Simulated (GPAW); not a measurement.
Computed results, one entry a study.

### C K ELNES/XANES of C on a Si site in MgAl2Si2 from DFT

The cell holds 15 atoms: 1 C, 5 Si, 6 Al and 3 Mg. Cell: a = 7.073 Å, b = 7.073 Å, c = 7.829 Å, α = 116.9°, β = 116.9°, γ = 60.0°. It derives from MgAl2Si2. C on a Si site, neutral, in a 15-site supercell of MgAl2Si2, atoms relaxed.

* method: X-ray absorption from dipole matrix elements to empty bands, plane-wave PAW PBE (and 2 further levels or steps)
* program: GPAW 26.7.0
* settings of one run: absorber element C, edge K, core hole XCH, cutoff 400 eV, 3×3×3 k-mesh, smearing width 0.1 eV, charge keyword -1 e, hole distance 7.073 Å, k mesh spectrum 3×3×3, empty bands 136, core width tabulated 0.0868 eV
* cost: 7 runs, 8.8 min in all on 4 MPI ranks of Intel Xeon 6975P-C (Granite Rapids), shared host (the runs of this entry)
* notes: The mesh is coarse (0.36 Å⁻¹ between points), so small maxima may be mesh ripples.
* absorber and edge: C K, atom 1 of the ground-state input (counted from 1)
* surroundings: 3 Al at 2.06 Å and 1 Al at 2.11 Å (4-fold; the defect atom itself)
* highest intensity below 16 eV: 2.8 eV above the zero, height 1.80
* photon energy of the zero, with the added terms: 282.2 eV (raw 288.9 eV; uncertain by a few eV)

The C K edge of atom 1, with 3 Al at 2.06 Å and 1 Al at 2.11 Å (4-fold; the defect atom itself), has its highest intensity of the first 16 eV at 2.8 eV above the zero, near 285 eV in photon energy (uncertain by a few eV), 1.8 times the mean level of the first 20 eV (Gaussian full width 0.9 eV up to 4 eV, rising linearly to 3.5 eV at 25 eV). The Al K spectra of the 2 sites differ in shape by up to 9 % r.m.s. after the best shift, and their zeros spread over 0.41 eV.

[Hosts, paths, dates, database ids (printed as entryN), source tags and the programs' standing remarks are cut or masked in the printed files.]

[Lists of maxima count a maximum above −3 eV only where it reaches 4 % of the highest in the window and stands out from its surroundings by 2 % of it (1.5 % where it reaches 55 %); shoulders and weaker maxima are passed over, and of the rest the first, up to two pre-edge ones and the few strongest are named.]
